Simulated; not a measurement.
**Quasiparticle gap of WS2 (layers cut from the bulk crystal)**

Aim: the quasiparticle gap of WS2 (layers cut from the bulk crystal), starting from PBE.

Program: an electronic-structure code. Level of theory: PBE, then G0W0 on it, plane waves, PAW. Results are calculated unless marked as measured.

## 1. Set-up

The cell holds 6 atoms: 4 S and 2 W. Its edges and angles: a = 3.157 Å, b = 3.157 Å, c = 41.700 Å, α = 90.0°, β = 90.0°, γ = 120.0°. It derives from WS2. Regions: layer 1, 3 atoms (2 S and 1 W); layer 2, 3 atoms (2 S and 1 W). Vacuum lies along c.

The structure was relaxed with PBE-D3(BJ). The runs that relaxed it are not among those shown. Spin-orbit coupling is left out unless a step names it. The Coulomb interaction is cut off across the vacuum.

## 2. Bands along the symmetry lines

The cheap functional maps the bands first; the places of the edges decide which points the dearer methods must see.

This step: DFT, PBE, plane waves, PAW; PAW set soft_1.

input.yaml reads:

```yaml
crystal:
  lattice:
    - [3.1571023011, 0.0, 0.0]
    - [-1.5785511505, 2.7341307951, 0.0]
    - [0.0, 0.0, 41.7]
  atoms:
    - { symbol: S, position: [0.6666666667, 0.3333333333, 0.3892577191] }
    - { symbol: W, position: [0.3333333333, 0.6666666667, 0.4270625379] }
    - { symbol: S, position: [0.6666666667, 0.3333333333, 0.4648236041] }
    - { symbol: S, position: [0.3333333333, 0.6666666667, 0.5351763959] }
    - { symbol: W, position: [0.6666666667, 0.3333333333, 0.5729374621] }
    - { symbol: S, position: [0.3333333333, 0.6666666667, 0.6107422809] }
  periodic: [true, true, false]
kpoints:
  mp_grid: { grid: [9, 9, 1] }
  band_path:
    path:
      - [0, 0, 0]
      - [0.5, 0, 0]
      - [0.3333333333333, 0.3333333333333, 0]
      - [0, 0, 0]
    npoints: 10
hamiltonian:
  xc: pbe
  pseudopotentials: { kind: paw, paw: { folder: soft_1 } }
scf:
  occupations: { method: fermi_dirac, width: 0.02 }
  n_extra_bands: 6
output:
  eigenvalues: true
  write_density: true
  write_potential: true
  elf: true
  volumetric_format: npy
```

Started as:

```
$ dft run input.yaml --threads 2 --pin off --max-ram 73728MiB --backend cuda --events-out ev --progress --plain --runs-dir out --devices 1 --max-vram 13GiB
```

Numbers of over 12 decimals in the logs are rounded to 6 here.

The log of the run:

```text
scf.n_extra_bands = 6 over 26 filled bands (N_el = 52.0): the run solves 32 bands
GPUs: using 1 of 1 available (devices: 1).
Engine: dft, x86_64-unknown-linux-gnu
Pseudopotentials: kind: paw
Pseudopotential: S, paw, valence charge 6, recommended cutoff 420 eV (normal), soft_1/S.paw
Pseudopotential: W, paw, valence charge 14, recommended cutoff 420 eV (normal), soft_1/W.paw
Functional definition: PBE
  parameter kappa = 0.804
  parameter beta = 0.066725
  exchange = pbe_x(kappa = kappa, mu = beta*pi^2/3)
  correlation = pbe_c(beta = beta)
device memory: the entry about to start is reckoned to put 3.0 GiB on a device that reports 38.9 GiB free (of which the cap on the GPU budget leaves the run 13.0 GiB)
GPU FFT provider: cuFFT
GPU libraries: cuBLAS 13.8.2, cuFFT 12.4.0, cuSOLVER 12.3.4
Crystal: 6 atoms, lattice volume = 359.952 Å³
Basis set: ecut = 420 eV, 6919 PW (Γ)
Bands: 32, of which v1, the nominal top of the filled ones, is band 26 counted from 1 (25 counted from 0)
Symmetry: 12 space group operations
Space group: P-3m1 (ITA 164), of the structure as read, at distance tolerance 7.1e-5 Å
k-points: 12 of 81
Non-local potential: S, projectors of the file, l = 0: 2, l = 1: 2, l = 2: 1
Non-local potential: W, projectors of the file, l = 0: 3, l = 1: 2, l = 2: 2, l = 3: 1
PAW form: soft (Blöchl's): semilocal exchange-correlation on the pseudo side does not see the compensation charge
PAW one-centre angular grid: S, 110 points (default); XC on 64 Gauss nodes
PAW one-centre angular grid: W, 590 points (default); XC on 64 Gauss nodes
Initial density: superposition of atomic densities (neutral atoms: chi_scale 0, normalization atom)
Initial wavefunctions: pseudopotential atomic-orbital guess
GPU buffer pool allocated for 165888 grid points (all kernels)
GPU transforms: local potential and band sums: pruned to the plane-wave sphere, on 24×24×288
Functional: x = pbe(κ = 0.804, μ = 0.219515), c = pbe(β = 0.066725)
SCF iter   1: F=—  HF=-24385.791093 eV  |F-HF|=—  |Δ(HF+E_count)|=         —  Δρ=2.55e-2  dr2=2.65e0  ethr=3.10e-3  ⟨swp⟩=16.4  Hψ=3284  notcnv=0
preconditioner: auto → Resta (q_TF=auto, 1.976 Å⁻¹)  ε∞=2.8  [insulator: Δε(μ)=1.443 eV  Ē_g=8.745 eV  σ=0.020 eV  W_gap=1.00  n_scr=26 (ndim 8)  ℏωp=11.7 eV  f_vac=0.687  D(μ)=0.00/eV (n_scr^D=0)  ε∞_Penn≈2.8  vacuum switching on, ρ_ref=5.5e-3 e/Å³]
SCF iter   2: F=—  HF=-24385.088144 eV  |F-HF|=—  |Δ(HF+E_count)|=   7.03e-1  Δρ=1.08e-2  dr2=6.13e-1  ethr=3.10e-3  ⟨swp⟩=4.2  Hψ=1081  notcnv=0
SCF iter   3: F=—  HF=-24385.014275 eV  |F-HF|=—  |Δ(HF+E_count)|=   7.39e-2  Δρ=6.41e-3  dr2=2.08e-1  ethr=1.18e-3  ⟨swp⟩=4.1  Hψ=827  notcnv=0
SCF iter   4: F=—  HF=-24384.980360 eV  |F-HF|=—  |Δ(HF+E_count)|=   3.39e-2  Δρ=1.89e-3  dr2=8.83e-3  ethr=4.00e-4  ⟨swp⟩=3.8  Hψ=893  notcnv=0
SCF iter   5: F=—  HF=-24384.981530 eV  |F-HF|=—  |Δ(HF+E_count)|=   1.17e-3  Δρ=4.47e-4  dr2=1.36e-3  ethr=1.70e-5  ⟨swp⟩=3.2  Hψ=966  notcnv=0
SCF iter   6: F=—  HF=-24384.981541 eV  |F-HF|=—  |Δ(HF+E_count)|=   1.10e-5  Δρ=1.55e-4  dr2=6.76e-4  ethr=2.61e-6  ⟨swp⟩=3.7  Hψ=867  notcnv=0
SCF iter   7: F=—  HF=-24384.981575 eV  |F-HF|=—  |Δ(HF+E_count)|=   3.39e-5  Δρ=1.02e-4  dr2=1.85e-4  ethr=1.30e-6  ⟨swp⟩=3.2  Hψ=653  notcnv=0
SCF iter   8: F=—  HF=-24384.981331 eV  |F-HF|=—  |Δ(HF+E_count)|=   2.44e-4  Δρ=4.46e-5  dr2=3.25e-5  ethr=3.55e-7  ⟨swp⟩=1.8  Hψ=488  notcnv=0
SCF iter   9: F=—  HF=-24384.981702 eV  |F-HF|=—  |Δ(HF+E_count)|=   3.71e-4  Δρ=7.37e-6  dr2=1.02e-6  ethr=6.25e-8  ⟨swp⟩=3.1  Hψ=683  notcnv=0
SCF iter  10: F=-24384.981702 eV  HF=-24384.981702 eV  |F-HF|=6.35e-8  |Δ(HF+E_count)|=   1.50e-8  Δρ=2.01e-6  dr2=8.34e-8  ethr=1.92e-10  ⟨swp⟩=5.5  Hψ=2031  notcnv=0
SCF 1 converged in 10 iterations: F = -24384.981702 eV  dr2 = 8.34e-8
  greatest PAW one-centre occupation: 0.999 electrons in one spin orbital (limit 2), on the W atom at site 4 (counted from 0), in its partial waves of l = 0
device memory: the entry about to start is reckoned to put 2.7 GiB on a device that reports 38.3 GiB free (of which the cap on the GPU budget leaves the run 13.0 GiB)
NSCF: frozen V_eff on 31 k-points
WARN: The output density's exchange-correlation potential varies sharply where the density is thin. Do not read a vacuum level from v_tot or v_xc, or from such a field of the output density. On a cell that repeats whose density bears no net charge and no dipole along the vacuum's axis use v_es (v_loc + v_h of the components); under efield.dipole_correction with no amplitude use v_es + v_field, which holds any externa [...]
SCF converged after 10 iterations
Free energy (F): -24384.981702 eV
Harris-Foulkes:  -24384.981702 eV  (|F-HF|=6.35e-8)
Internal energy: -24384.981702 eV  (E = F + TS)
E sigma→0 (E₀):  -24384.981702 eV
Fermi energy:    -4.565905 eV
--- Per-component energies (eV) ---
  E_band       = -1244.911046
  E_kinetic    = 1269.301423
  E_local      = -191946.070577  (includes V_loc(G=0)·N_el)
  E_nonlocal   = 87.687473
  E_hartree    = 95250.994799
  E_xc         = -892.229369
  E_vxc        = -795.319687  (∫ρ·V_xc dr)
  E_paw        = -19589.426267  (= ΣΔE_a)
  E_vpaw       = -362.554346  (= ΣTr[D̂ρ^β])
  E_aug_tail   = 0.000309  (compensation charges beyond the density's cutoff)
  E_ewald      = 91434.760507
  E_smearing   = -0.000000  (= −TS)
  E_closure    = 0.000000  (closes the sum)
  Σ components = -24384.981702   (vs F -24384.981702, Δ=0.00e0)
--- Band table (eV; the first three rows and the last of 12) ---
  k-point 0: bands = [... 22 lower, -7.2440, -7.2440, -6.0147, -5.2662, -2.7681, -2.7681, -2.7502, -2.7502, ... 2 higher]
  k-point 1: bands = [... 22 lower, -7.2043, -6.8469, -6.0608, -5.5699, -3.0839, -2.9688, -2.8912, -2.8677, ... 2 higher]
  k-point 2: bands = [... 22 lower, -7.4625, -7.0667, -6.4532, -6.3817, -3.5728, -3.1523, -3.1464, -3.0071, ... 2 higher]
  k-point 11: bands = [... 22 lower, -8.0860, -8.0860, -5.7589, -5.6389, -3.7599, -3.7599, -2.7652, -2.0900, ... 2 higher]
```

The job ended after 6.2 s (1 × NVIDIA H100 80GB HBM3 (shared by 6 runs) with 2 threads of AMD EPYC 7R13 (Zen 3), shared host; peak memory 1 GiB).

The column dr2 measures how far the density is from self-consistency, as an energy; F and HF (Harris–Foulkes) agree once it is small.

This step gave:

```yaml
filled_bands: 26
gap: 1.354 eV
valence_top_at: Γ
conduction_bottom_at: k = (0.167, 0.167, 0.000)
least_direct_gap: 1.879 eV
cell_height: 41.70 Å
thickness_between_outer_atoms: 9.236 Å
ionisation_potential_top_face: 5.266 eV
electron_affinity_top_face: 3.912 eV
```

The gap is indirect, with the least direct gap 0.52 eV higher.

Electronic bands along the path, in eV, zero at the top of the highest nominally filled band:

```tsv
point	band 23	band 24	band 25	band 26	band 27	band 28	band 29	band 30
Γ	-1.98	-1.98	-0.75	0.00	2.50	2.50	2.52	2.52
halfway	-2.30	-1.92	-1.37	-1.29	1.70	2.09	2.15	2.22
M	-1.71	-1.59	-1.44	-1.34	2.53	2.55	2.88	3.04
halfway	-2.75	-2.51	-0.94	-0.79	2.18	2.23	3.00	3.21
K	-2.82	-2.82	-0.49	-0.37	1.51	1.51	2.50	3.18
halfway	-1.86	-1.75	-1.32	-1.30	1.35	1.81	2.33	2.51
Γ	-1.98	-1.98	-0.75	0.00	2.50	2.50	2.52	2.52
```

ELF in the ca plane at fractional y = 0.333, with atoms of S and W within 0.2 Å of it. It is the smooth field of the valence electrons, not physical close to the nuclei.

Ten even steps from '0' (0.00) to '9' (0.94), each cell a mean:
```
00000000000000146898886322588887301355324542
00000000000001368995367423773499600122256564
00000000000001479993037423640189710012265166
00000000000001368996477423774599600123256664
00000000000000136888886322588887202456424532
00000000000000001234542232245432015777642224
00000000000000000001221243112100026887753345
00000000000000001345653222246542014777632224
```
Columns run along c (16.0 Å, from fractional 0.22 to 0.60 of the cell), rows up along a (3.2 Å). Atoms in or near the plane, at fractional coordinates: S at (0.39, 0.67), S at (0.46, 0.67), W at (0.57, 0.67).

Valence density in the ca plane at fractional y = 0.333, with atoms of S and W within 0.2 Å of it. It is the smooth field of the valence electrons, not physical close to the nuclei.

Values in e/Å³, 5 rows by 16 columns, each cell a mean:
```
0.0 0.0 0.0 0.0 0.0 0.0 0.4 0.9 0.5 0.5 0.9 0.3 0.1 0.3 1.7 2.0
0.0 0.0 0.0 0.0 0.0 0.0 0.7 0.7 0.5 0.6 0.7 0.6 0.1 0.2 3.5 4.0
0.0 0.0 0.0 0.0 0.0 0.0 0.4 0.9 0.5 0.5 0.9 0.4 0.1 0.3 1.8 2.0
0.0 0.0 0.0 0.0 0.0 0.0 0.1 0.3 0.5 0.5 0.3 0.1 0.1 0.5 0.4 0.4
0.0 0.0 0.0 0.0 0.0 0.0 0.1 0.3 0.5 0.5 0.3 0.1 0.1 0.5 0.4 0.4
```
Columns run along c (16.0 Å, from fractional 0.22 to 0.60 of the cell), rows up along a (3.2 Å). Atoms in or near the plane, at fractional coordinates: S at (0.39, 0.67), S at (0.46, 0.67), W at (0.57, 0.67).

## 3. G0W0 on the 9×9×1 mesh

Now the one-shot GW correction: screening in the RPA, then the self-energy of the levels asked for. This step takes PAW set soft_1 files.

This step: G0W0 on PBE, plane waves, PAW; PAW set soft_1.

input.yaml, the sections that differ from step 2:

```yaml
kpoints:
  mp_grid: { grid: [9, 9, 1] }
scf:
  occupations: { method: fixed }
  convergence: { dr2_threshold: 1.0e-10 }
gw:
  n_empty_bands: 478
  ecut_chi: 70.0
  qp_bands: [v2, c2]
  qp_kpoints: band_edges
  screening: { model: contour_deformation }
# crystal, hamiltonian: as in step 2
# output: removed
```

The log of the run:

```text
GPUs: using 1 of 1 available (devices: 1).
[...]
GPU FFT provider: cuFFT
GPU libraries: cuBLAS 13.8.2, cuFFT 12.4.0, cuSOLVER 12.3.4
Crystal: 6 atoms, lattice volume = 359.952 Å³
Basis set: ecut = 420 eV, 6919 PW (Γ)
Bands: 32, of which v1, the nominal top of the filled ones, is band 26 counted from 1 (25 counted from 0)
Symmetry: 12 space group operations
[...]
k-points: 12 of 81
[...]
GPU buffer pool allocated for 165888 grid points (all kernels)
[...]
SCF iter   1: F=—  HF=-24385.790705 eV  |F-HF|=—  |Δ(HF+E_count)|=         —  Δρ=2.55e-2  dr2=2.64e0  ethr=3.10e-3  ⟨swp⟩=7.4  Hψ=2429  notcnv=0  defer=31
[...]
SCF iter  14: F=-24384.981702 eV  HF=-24384.981702 eV  |F-HF|=2.04e-10  |Δ(HF+E_count)|=  6.55e-11  Δρ=2.40e-8  dr2=3.23e-12  ethr=1.00e-12  ⟨swp⟩=12.9  Hψ=2086  notcnv=0
SCF 1 converged in 14 iterations: F = -24384.981702 eV  dr2 = 3.23e-12
[...]
NSCF: frozen V_eff on 12 k-points, pencils in batches of 32, up to order 128
the band table was solved once the SCF had ended and its energy, with any forces and stress, was formed, with the checks that follow a solve (2329 applications of the Hamiltonian). They found nothing against the state; the energy, forces and stress were not computed again (output.eigenvalues in the input reference)
[...]
NSCF: frozen V_eff on 12 k-points
G₀W₀ screening: q 1/12
[... further progress lines ...]
[...]
SCF converged after 14 iterations
Free energy (F): -24384.981702 eV
[...]
Internal energy: -24384.981702 eV  (E = F + TS)
E sigma→0 (E₀):  -24384.981702 eV
Fermi energy:    -5.266244 eV
[...]
--- Band table (eV; the first three rows and the last of 12) ---
  k-point 0: bands = [... 22 lower, -7.2440, -7.2440, -6.0147, -5.2662, -2.7681, -2.7681, -2.7502, -2.7502, ... 2 higher]
  k-point 1: bands = [... 22 lower, -7.2043, -6.8469, -6.0607, -5.5699, -3.0839, -2.9688, -2.8912, -2.8677, ... 2 higher]
  k-point 2: bands = [... 22 lower, -7.4625, -7.0667, -6.4532, -6.3817, -3.5728, -3.1523, -3.1464, -3.0071, ... 2 higher]
  k-point 11: bands = [... 22 lower, -8.0860, -8.0860, -5.7589, -5.6388, -3.7598, -3.7598, -2.7651, -2.0899, ... 2 higher]
--- G₀W₀: contour deformation, 7 samples at zero and on the imaginary axis and 2 off it, 81 q-points, 478 empty bands' worth ---
  eigenvalues of the whole cell's RPA ε∞ on this k-mesh (on a slab, of 1 + 4πα/V) = 1.2414, 4.7495, 4.7495; static W/v taken at q = 0 is 0.384884
  gw.qp_kpoints: band_edges: 9 of 12 stored k-points solved, in 1 pass; an edge of the gap read off the rows below is read off those points alone
    valence top: of the k-points left out ik 8 came nearest to being solved in a further pass, in band 26 (counted from 1, as in the quasiparticle table): it holds the edge there only if its correction is more favourable than any solved in that band by at least 0.943 eV; those differ by 0.084 eV
    conduction bottom: of the k-points left out ik 3 came nearest to being solved in a further pass, in band 27 (counted from 1, as in the quasiparticle table): it holds the edge there only if its correction is more favourable than any solved in that band by at least 0.542 eV; those differ by 0.160 eV
    ik  band        ε_KS         Σx   Σc(E_QP)       V_xc       Z   E_QP_lin       E_QP  E_QP is
     0    25     -6.0147   -18.2272     1.0452   -17.0117  0.7451    -6.1855    -6.1850  root
     0    26     -5.2662   -19.1057     0.7730   -18.2602  0.7503    -5.3387    -5.3386  root
     0    27     -2.7681   -13.7989    -3.9036   -18.3712  0.7476    -2.0891    -2.0995  root
     0    28     -2.7681   -13.7989    -3.9036   -18.3712  0.7476    -2.0891    -2.0995  root
     1    25     -6.0607   -18.5579     1.0904   -17.3122  0.7443    -6.2164    -6.2160  root
     1    26     -5.5699   -19.1536     0.9218   -18.1476  0.7486    -5.6541    -5.6540  root
     1    27     -3.0839   -13.4266    -3.6886   -17.6938  0.7443    -2.4976    -2.5053  root
     1    28     -2.9688   -13.4593    -3.7605   -17.8271  0.7441    -2.3527    -2.3615  root
     2    25     -6.4532   -18.9719     1.2762   -17.5553  0.7404    -6.5940    -6.5936  root
     2    26     -6.3817   -19.0508     1.2523   -17.6679  0.7419    -6.5126    -6.5123  root
     2    27     -3.5728   -13.0899    -3.6092   -17.2229  0.7531    -3.0436    -3.0491  root
     2    28     -3.1523   -13.3719    -3.7450   -17.6844  0.7469    -2.5773    -2.5848  root
     5    25     -6.2680   -19.0531     1.2096   -17.7070  0.7418    -6.4048    -6.4045  root
     5    26     -6.1219   -19.1858     1.1485   -17.9287  0.7443    -6.2306    -6.2303  root
     5    27     -3.6035   -13.1533    -3.5089   -17.1930  0.7528    -3.0672    -3.0727  root
     5    28     -3.2472   -13.4693    -3.6738   -17.7282  0.7475    -2.6546    -2.6621  root
     6    25     -6.6448   -19.3767     1.4189   -17.8248  0.7386    -6.7783    -6.7779  root
     6    26     -6.6009   -19.4243     1.3894   -17.9059  0.7389    -6.7302    -6.7298  root
     6    27     -3.8154   -13.2894    -3.5159   -17.3238  0.7557    -3.2920    -3.2969  root
     6    28     -3.3867   -13.7680    -3.7179   -18.0657  0.7489    -2.7998    -2.8070  root
     7    25     -6.5371   -18.8797     1.4551   -17.2499  0.7440    -6.7124    -6.7118  root
     7    26     -6.4611   -19.0727     1.3906   -17.5264  0.7441    -6.6172    -6.6168  root
     7    27     -3.3382   -14.1765    -3.8302   -18.5670  0.7489    -2.7712    -2.7779  root
     7    28     -2.9892   -14.7871    -3.9611   -19.3511  0.7415    -2.3774    -2.3864  root
     9    25     -6.4735   -19.2569     1.2673   -17.8662  0.7413    -6.5972    -6.5969  root
     9    26     -6.4521   -19.3033     1.2807   -17.9025  0.7417    -6.5724    -6.5722  root
     9    27     -3.6594   -13.4772    -3.5436   -17.5293  0.7556    -3.1460    -3.1509  root
     9    28     -3.1496   -13.8145    -3.7056   -18.0762  0.7478    -2.5865    -2.5935  root
    10    25     -6.1363   -18.6455     0.9295   -17.5886  0.7478    -6.2639    -6.2636  root
    10    26     -6.0208   -18.9098     0.8855   -17.9209  0.7483    -6.1243    -6.1241  root
    10    27     -3.3293   -15.5496    -3.7032   -19.8372  0.7451    -2.7376    -2.7449  root
    10    28     -3.2173   -15.8269    -3.7549   -20.1848  0.7431    -2.6062    -2.6144  root
    11    25     -5.7589   -18.6476     0.6023   -17.9458  0.7510    -5.8585    -5.8583  root
    11    26     -5.6388   -18.9187     0.5571   -18.2900  0.7510    -5.7104    -5.7104  root
    11    27     -3.7598   -15.8446    -3.4748   -19.9125  0.7512    -3.1603    -3.1667  root
    11    28     -3.7598   -15.8446    -3.4748   -19.9125  0.7512    -3.1603    -3.1667  root
```

Elapsed: 58 s, on 1 × NVIDIA H100 80GB HBM3 (shared by 6 runs) with 2 threads; peak memory 2.4 GiB; 92 s of CPU time.

Numbers from this step:

* bands summed: 504
* plane waves in the screening matrix: 477
* q-points in the mesh: 81
* G0W0 gap on the mesh: 2.042 eV
* k of the valence top: 0, 0, 0
* k of the conduction bottom: 0.1111, 0.2222, 0
* starting gap on the mesh: 1.451 eV
* Z at the valence top: 0.7503
* Z at the conduction bottom: 0.7557
* least direct G0W0 gap on the computed points: 2.544 eV

The gap on the mesh goes from 1.45 eV to 2.04 eV, a correction of +0.59 eV. Between the two edge states, bare exchange in place of the xc potential would open the gap by 4.88 eV, and correlation takes back 4.29 eV. The start differs from the 1.35 eV found before because this mesh misses an edge.

Limits: finite bands, cutoff and mesh; coarse mesh for a sheet; no spin-orbit coupling. v1 is the top filled band, c1 the lowest empty one. Levels before and after the correction, in eV, zero at the valence-band top of each column:

```tsv
	conduction bottom	valence top
Kohn-Sham	1.45	0.00
G0W0	2.04	0.00
```

```tsv
	level	occupation	energy (eV)
Kohn-Sham	Γ v2	2	-0.748
Kohn-Sham	Γ v1	2	0.000
Kohn-Sham	Γ c1-c2	0	2.498
Kohn-Sham	(0.111 0.222 0) v2	2	-1.379
Kohn-Sham	(0.111 0.222 0) v1	2	-1.335
Kohn-Sham	(0.111 0.222 0) c1	0	1.451
Kohn-Sham	(0.111 0.222 0) c2	0	1.880
G0W0	Γ v2	2	-0.846
G0W0	Γ v1	2	0.000
G0W0	Γ c1-c2	0	3.239
G0W0	(0.111 0.222 0) v2	2	-1.439
G0W0	(0.111 0.222 0) v1	2	-1.391
G0W0	(0.111 0.222 0) c1	0	2.042
G0W0	(0.111 0.222 0) c2	0	2.532
```

(Part 1 of 2 ends here.)

[Paths, hosts, dates, memory and timing lines, banners, echoed tables and standing remarks are left out of the program output.]

[Logs are printed without paths, hosts, clocks, repeated set-up lines and the standing remarks that a program may print on its own settings, such as how far it seeks lower states.]

[Runs of the session that timed out or met a known fault of the program may be left out.]

[Cells called generated may have been cut or substituted from an entry of the Crystallography Open Database or the Materials Project.]

[Hosts, paths, dates, database ids (printed as entryN), source tags and the programs' standing remarks are cut or masked in the printed files.]
